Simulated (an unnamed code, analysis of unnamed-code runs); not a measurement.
# The self-interstitial H_i (6-fold void) in AlH3 (R-3c) at charge +1, part 2 of 2

How does the lattice of AlH3 (R-3c) respond to H_i (6-fold void) at charge +1, and which states lie at the filling edge? The model is a cell of 64 host atoms with 1 H put in.

unnamed code; plane-wave PAW DFT, r2SCAN; relaxation and single points of a defect supercell at fixed charge in a uniform background.

So far. Step 2 (Relaxation, r2SCAN): Among the atoms that came to bonding distance: H22–H65 0.77 Å (from 1.84).

### 3. Single point on the relaxed structure

Level of this step: plane-wave PAW DFT, r2SCAN; single point of a charged defect supercell on the structure relaxed with r2SCAN; PAW set soft_1 (unnamed code).

The relaxed structure is kept and the sampling changed to a 2×2×2 shifted mesh. This run also reports how far each state near the gap is spread.

The sampling is now a 2×2×2 shifted mesh.

qp1.point/input.yaml

```yaml
crystal:
  checkpoint: "../qp1.relax_smeared.run"
  host: checkpoint
total_charge: 1
basis:
  ecutwfc: 500
  xc_grid: 2
hamiltonian:
  xc: r2scan
  pseudopotentials: { kind: paw, paw: { folder: soft_1 } }
kpoints:
  mp_grid: { grid: [2, 2, 2], shift: [0.5, 0.5, 0.5] }
scf:
  occupations: { method: fermi_dirac, width: 0.01 }
  max_iter: 100
output:
  forces: true
  eigenvalues: true
  charged_corrections:
    epsilon: [5.03, 5.03, 5.22]
    static_epsilon: [11.55, 11.55, 14.49]
    defect_position: [0.090567, 0.090567, 0.090567]
  eigenstates: { localisation: true }
  populations: true
  band_densities: [{ bands: [v1, v1] }, { bands: [c1, c1] }]
  write_density: true
  write_potential: true
  volumetric_format: npy
checkpoint:
  read: "../qp1.relax_smeared.run"
  write: "../qp1.point.run"
  compress: false
  write_wavefunctions: false
  write_every: 100000
```

The run is started by

```
> dft run input.yaml --threads 4 --pin off --max-ram 7536MiB --backend cpu --events-out ev --progress --plain --runs-dir out
```

Numbers of over 12 decimals in the logs are rounded to 6 here.

Log:

```text
[...]
crystal.checkpoint: the structure is that of <dir>, a `relax` run, at its step 14: its result, under r2scan at a charge of 1 e; 65 atoms read, 0 with a starting moment; crystal.structure_sha256 for this input is
[...]
Crystal: 65 atoms, lattice volume = 533.133 Å³
Basis set: ecut = 500 eV, 13517 PW (Γ), exchange–correlation on 144×144×144 points (8 copies of the dense FFT grid, shifted against one another)
Bands: 113, of which v1, the nominal top of the filled ones, is band 48 counted from 1 (47 counted from 0)
Symmetry: 1 space group operations
[...]
k-points: 4 of 8 (time reversal used)
[...]
SCF iter   5: F=-9434.634376 eV  HF=-9434.634376 eV  |F-HF|=1.19e-8  |Δ(HF+E_count)|=   3.63e-7  Δρ=1.68e-6  dr2=1.20e-8  dr2_τ=4.54e-10  ethr=1.04e-10  ⟨swp⟩=13.2  Hψ=2640  notcnv=0
SCF 1 converged in 5 iterations: F = -9434.634376 eV  dr2 = 1.20e-8
[...]
SCF converged after 5 iterations
Free energy (F): -9434.634376 eV
[...]
Internal energy: -9434.634376 eV  (E = F + TS)
E sigma→0 (E₀):  -9434.634376 eV
Fermi energy:    2.763885 eV
[...]
--- Forces (eV/Å), atoms counted from 1 ---
  atom   1  Al     0.00166056     0.00030458     0.00869896
  atom   2  Al    -0.00021566    -0.00200696    -0.00699700
  [... 6 atoms left out ...]
  atom   9  Al    -0.00170354    -0.00231160    -0.00522357
  [... 5 atoms left out ...]
  atom  15  H      0.04171992     0.05962352    -0.00078365
  atom  16  H      0.07637965     0.00598219     0.00689160
  [... 2 atoms left out ...]
  atom  19  H     -0.03560342    -0.05707423     0.01342912
  [... 2 atoms left out ...]
  atom  22  H     -0.01979161    -0.08244960    -0.09507372
  [... 10 atoms left out ...]
  atom  33  Al    -0.00184603    -0.00063743    -0.00619137
  [... 2 atoms left out ...]
  atom  36  H     -0.03572744     0.06891867    -0.01606616
  atom  37  H     -0.07196835    -0.00359401     0.00153654
  [... 27 atoms left out ...]
  atom  65  H      0.07791349    -0.02348503     0.09669034
  max |Σ_I F_I| component: 6.23e-5 eV/Å
[...]
F Makov-Payne    = n/a  (the rows are of the electrons' constant alone; dft place-levels tells what screens the charge)
[...]
--- Band table (eV) ---
[...]
[... further k-points left out ...]
--- Löwdin populations: 65 sites ---
  site symbol       q [e]
     0     Al      2.1856
     1     Al      2.1860
  [... 6 atoms left out ...]
     8     Al      2.1782
  [... 5 atoms left out ...]
    14      H      1.2498
    15      H      1.2438
  [... 2 atoms left out ...]
    18      H      1.2457
  [... 2 atoms left out ...]
    21      H      0.9297
  [... 10 atoms left out ...]
    32     Al      2.1890
  [... 2 atoms left out ...]
    35      H      1.2473
    36      H      1.2498
  [... 27 atoms left out ...]
    64      H      0.9300
  spilling = 0.009161 (of n_electrons = 96.000000)
--- Band densities, each state counted as filled ---
  window                                       electrons  max residual (eV)  cut levels
  bands: [v1, v1]                               2.000000             2.8e-9           0
  bands: [c1, c1]                               2.000000             2.7e-4           0
```

Elapsed: 27 s, on 4 threads of Arm Neoverse V1, shared host; peak memory 1.8 GiB; 95 s of CPU time.

The column dr2 measures how far the density is from self-consistency, as an energy; F and HF (Harris–Foulkes) agree once it is small.

Under r2SCAN at a 2×2×2 shifted mesh the largest force component on this structure is 0.10 eV/Å.

From eigenstates.tsv, first k-point; energies on the run's zero. The participation number counts the atoms that a state is spread over, of 65; bands count from 0.

| spin | band | energy (eV) | occupation | participation | largest share on | share |
| --- | --- | --- | --- | --- | --- | --- |
| both | 42 | 0.297 | 2.00 | 38.4 | H36 | 0.06 |
| both | 43 | 0.342 | 2.00 | 46.2 | H31 | 0.04 |
| both | 44 | 0.716 | 2.00 | 32.1 | H61 | 0.05 |
| both | 45 | 0.828 | 2.00 | 31.7 | H60 | 0.05 |
| both | 46 | 0.840 | 2.00 | 23.6 | H12 | 0.09 |
| both | 47 | 0.904 | 2.00 | 38.2 | H16 | 0.04 |
| both | 48 | 4.544 | 0.00 | 49.5 | Al10 | 0.03 |
| both | 49 | 5.262 | 0.00 | 60.5 | Al57 | 0.03 |
| both | 50 | 5.489 | 0.00 | 59.6 | Al33 | 0.03 |
| both | 51 | 5.506 | 0.00 | 60.2 | Al17 | 0.03 |
| both | 52 | 5.974 | 0.00 | 57.8 | Al25 | 0.03 |

Under r2SCAN at the first k-point of a 2×2×2 shifted mesh, the highest filled state is spread over 38 of 65 atoms, and the lowest empty one, 3.64 eV above it, is spread over 50 of 65 atoms.

Valence electrons by atom (Löwdin), nearest atoms first, with the excess over far atoms of the same element, which can also hold differences between inequivalent host sites (the log counts sites from 0):

```
atom  distance from the centre (Å)  electrons  excess
 H65                          1.32      0.930  -0.311
 H22                          1.66      0.930  -0.311
 H36                          1.76      1.247   0.007
 H15                          1.82      1.250   0.009
 H16                          1.82      1.244   0.003
 H37                          1.83      1.250   0.009
 H19                          1.88      1.246   0.005
 Al2                          2.15      2.186   0.004
```

Smooth density of the highest filled band in the ac plane at fractional y = 0.091, through the centre, with atoms of H within 0.45 Å of it.

Values in units of 1e-2 Å⁻³, 13 rows by 16 columns, each cell a mean:
```
0.6 0.6 0.2 0.3 1.9 3.6 1.3 0.2 0.2 0.2 0.0 0.2 1.1 1.9 0.6 0.2
0.3 0.7 0.4 0.1 0.4 1.2 0.9 0.2 0.1 0.3 0.2 0.0 0.2 0.6 0.4 0.1
0.1 0.2 0.2 0.1 0.3 0.4 0.2 0.0 0.1 0.2 0.2 0.1 0.0 0.1 0.1 0.0
0.1 0.2 0.1 0.1 0.6 1.9 1.2 0.2 0.1 0.1 0.1 0.1 0.1 0.1 0.1 0.0
0.1 0.1 0.1 0.1 0.2 1.3 2.0 0.5 0.1 0.1 0.1 0.1 0.1 0.1 0.1 0.1
0.1 0.1 0.1 0.3 0.4 0.3 0.4 0.3 0.1 0.1 0.1 0.2 0.4 0.3 0.1 0.0
0.3 0.2 0.1 0.4 1.8 2.1 0.6 0.1 0.3 0.2 0.1 0.3 1.3 1.7 0.5 0.1
0.3 0.5 0.2 0.1 1.0 2.4 1.2 0.2 0.4 0.6 0.3 0.1 0.6 1.7 0.8 0.1
0.0 0.2 0.2 0.1 0.1 0.3 0.3 0.1 0.1 0.3 0.3 0.1 0.1 0.3 0.3 0.1
0.0 0.0 0.1 0.1 0.4 0.7 0.3 0.1 0.1 0.2 0.2 0.1 0.3 0.8 0.4 0.1
0.0 0.0 0.0 0.1 0.3 1.7 1.3 0.3 0.1 0.2 0.2 0.1 0.3 1.5 1.7 0.3
0.0 0.0 0.1 0.1 0.2 0.4 0.7 0.4 0.1 0.1 0.1 0.2 0.2 0.3 0.7 0.3
0.1 0.1 0.1 0.4 1.1 0.9 0.3 0.1 0.1 0.0 0.1 0.3 0.8 0.6 0.2 0.1
```
Columns run along a (9.4 Å), rows up along c (9.4 Å). Atoms in or near the plane, at fractional coordinates: H at (0.37, 0.19), H at (0.31, 0.44), H at (0.38, 0.69), H at (0.31, 0.94), H at (0.88, 0.19), H at (0.81, 0.44), H at (0.86, 0.72), H at (0.80, 0.95).

Smooth density of the lowest empty band in the ac plane at fractional y = 0.091, through the centre, with atoms of H within 0.45 Å of it.

Values in units of 1e-2 Å⁻³, 13 rows by 16 columns, each cell a mean:
```
1.2 0.6 0.1 0.2 0.3 0.5 0.9 1.0 0.8 0.4 0.1 0.2 0.3 0.3 0.8 1.2
1.1 0.8 0.1 0.3 0.6 0.4 0.2 0.6 0.9 0.7 0.1 0.2 0.5 0.3 0.1 0.6
0.3 0.3 0.1 0.1 0.6 0.8 0.4 0.1 0.3 0.4 0.2 0.1 0.4 0.6 0.3 0.1
0.1 0.1 0.1 0.0 0.2 0.6 0.5 0.2 0.1 0.1 0.1 0.1 0.1 0.4 0.3 0.1
0.0 0.0 0.0 0.0 0.1 0.2 0.3 0.1 0.1 0.0 0.0 0.1 0.2 0.3 0.2 0.1
0.2 0.0 0.0 0.1 0.2 0.7 0.9 0.6 0.2 0.0 0.0 0.1 0.3 0.9 0.9 0.5
1.0 0.3 0.1 0.2 0.3 0.8 1.4 1.2 0.8 0.2 0.1 0.2 0.3 0.8 1.4 1.2
1.8 0.8 0.1 0.4 0.5 0.3 0.7 1.3 1.4 0.7 0.1 0.3 0.6 0.4 0.6 1.4
0.7 0.7 0.2 0.3 0.8 0.7 0.2 0.3 0.8 0.7 0.2 0.2 0.8 0.9 0.3 0.2
0.2 0.3 0.2 0.1 0.5 1.0 0.6 0.1 0.1 0.2 0.1 0.1 0.3 0.8 0.7 0.3
0.2 0.1 0.1 0.1 0.1 0.4 0.4 0.2 0.1 0.0 0.0 0.0 0.1 0.3 0.4 0.2
0.1 0.1 0.1 0.1 0.2 0.4 0.4 0.2 0.0 0.0 0.0 0.0 0.2 0.5 0.6 0.3
0.6 0.1 0.0 0.1 0.3 0.8 1.1 0.7 0.3 0.1 0.1 0.1 0.2 0.6 1.2 1.1
```
Columns run along a (9.4 Å), rows up along c (9.4 Å). Atoms in or near the plane, at fractional coordinates: H at (0.37, 0.19), H at (0.31, 0.44), H at (0.38, 0.69), H at (0.31, 0.94), H at (0.88, 0.19), H at (0.81, 0.44), H at (0.86, 0.72), H at (0.80, 0.95).

Electrostatic potential energy in the ac plane at fractional y = 0.091, through the centre, with atoms of H within 0.45 Å of it. With pseudopotentials it is smooth inside the atoms' cores, unlike the true potential.

Values in eV, 13 rows by 16 columns, each cell a mean:
```
-11   0   5   6  -1 -10  -6 -13 -12   0   5   6   0  -8  -6 -13
 -6   0   4   4   3   1   3  -2  -6  -1   4   4   3   3   3  -2
  5   5   6   5   2   1   4   5   5   4   5   5   2   1   4   5
  7   7   7   7   4  -5   0   6   7   7   7   6   3  -9  -2   6
  6   7   7   7   6  -1  -6   5   7   7   7   7   5   0  -2   3
  0   6   7   7   6   2  -3  -2   4   7   7   7   4  -3 -12  -9
-10   2   6   6   0  -4  -9 -13  -7   3   6   6   0  -6 -10 -12
 -7   0   5   5   2  -5  -1  -9 -11  -1   5   5   3  -5   0  -6
  3   4   5   4   2   2   4   4   1   2   5   4   2   2   4   4
  4   4   5   5   2  -1   3   6   6   6   7   6   3   0   3   5
  5   5   5   5   5  -8  -4   6   7   7   7   7   6  -4  -8   5
  6   6   6   6   6   3   0   3   6   7   7   7   6   3  -1   3
 -1   5   7   6   4   1  -8 -10  -2   5   7   7   3   0  -8 -10
```
Columns run along a (9.4 Å; values clipped at the 3rd and 97th percentile), rows up along c (9.4 Å). Atoms in or near the plane, at fractional coordinates: H at (0.37, 0.19), H at (0.31, 0.44), H at (0.38, 0.69), H at (0.31, 0.94), H at (0.88, 0.19), H at (0.81, 0.44), H at (0.86, 0.72), H at (0.80, 0.95).

From the caveats of place-levels on the r2SCAN run of this state at a 2×2×2 shifted mesh, each cut to its opening words:

- charge +1: it parts from the run at its places by a charge that spreads by about 2.7 Å along one vector (1.3 Å or more is wide), by its potential at epsilon [5.03, 5.03, [...]

### 4. Summary of results

| Item | Value |
| --- | --- |
| charge | +1 |
| total moment | none, the run has no spin polarisation |
| energy gained in the first finished relaxation of this state as set up | 3.23 eV, from the start as set up |
| largest displacement from the places given at the start | 1.32 Å |
| neighbours of H65 | H 0.77, H 1.97, H 2.22, Al 2.22, H 2.24, Al 2.25 Å |
| highest filled state at the first k-point | spread over 38 of 65 atoms |
| lowest empty state at the first k-point | 3.64 eV above it, spread over 50 of 65 atoms |

**Reading.** At charge +1 the cell relaxes by 3.23 eV from its start (a figure that depends in part on that start) in its first finished relaxation; after the last one (r2SCAN) atoms stand up to 1.32 Å from the places given at the start; at the first k-point the highest filled state is spread over 38 of 65 atoms and the lowest empty one lies 3.64 eV above it. place-levels (r2SCAN) holds charge +1 at 0 μB, and puts (+1/0) at 3.08 eV (with band filling) above the valence top, with a gap of 3.05 eV. The energy fell by 3.227 eV from the randomly displaced start; against the sites as typed, H65 ends farthest off, by 1.32 Å, once the mean shift is taken out. H65 ends 1.32 Å from where it was put, so the defect's name tells the start alone. Against a neutral run at the same places, place-levels reads the difference in charge as wide (2.66 Å where it is widest against the cell, wide from 1.26 Å); the carrier so read can be that of either run. What this leaves open: the images are only 8.9 Å apart; r2SCAN makes the gap too small and tends to spread out bound carriers.

[Logs are printed without paths, hosts, clocks, repeated set-up lines and the standing remarks that a program may print on its own settings, such as how far it seeks lower states.]

[Hosts, paths, dates, database ids (printed as entryN), source tags and the programs' standing remarks are cut or masked in the printed files.]

[A defect's name tells the site on which it was built; relaxed atoms can leave that site.]

[For some hosts the program warned that the k-mesh of the response run may be too coarse for force constants and the static dielectric constant; such warnings are not shown here.]
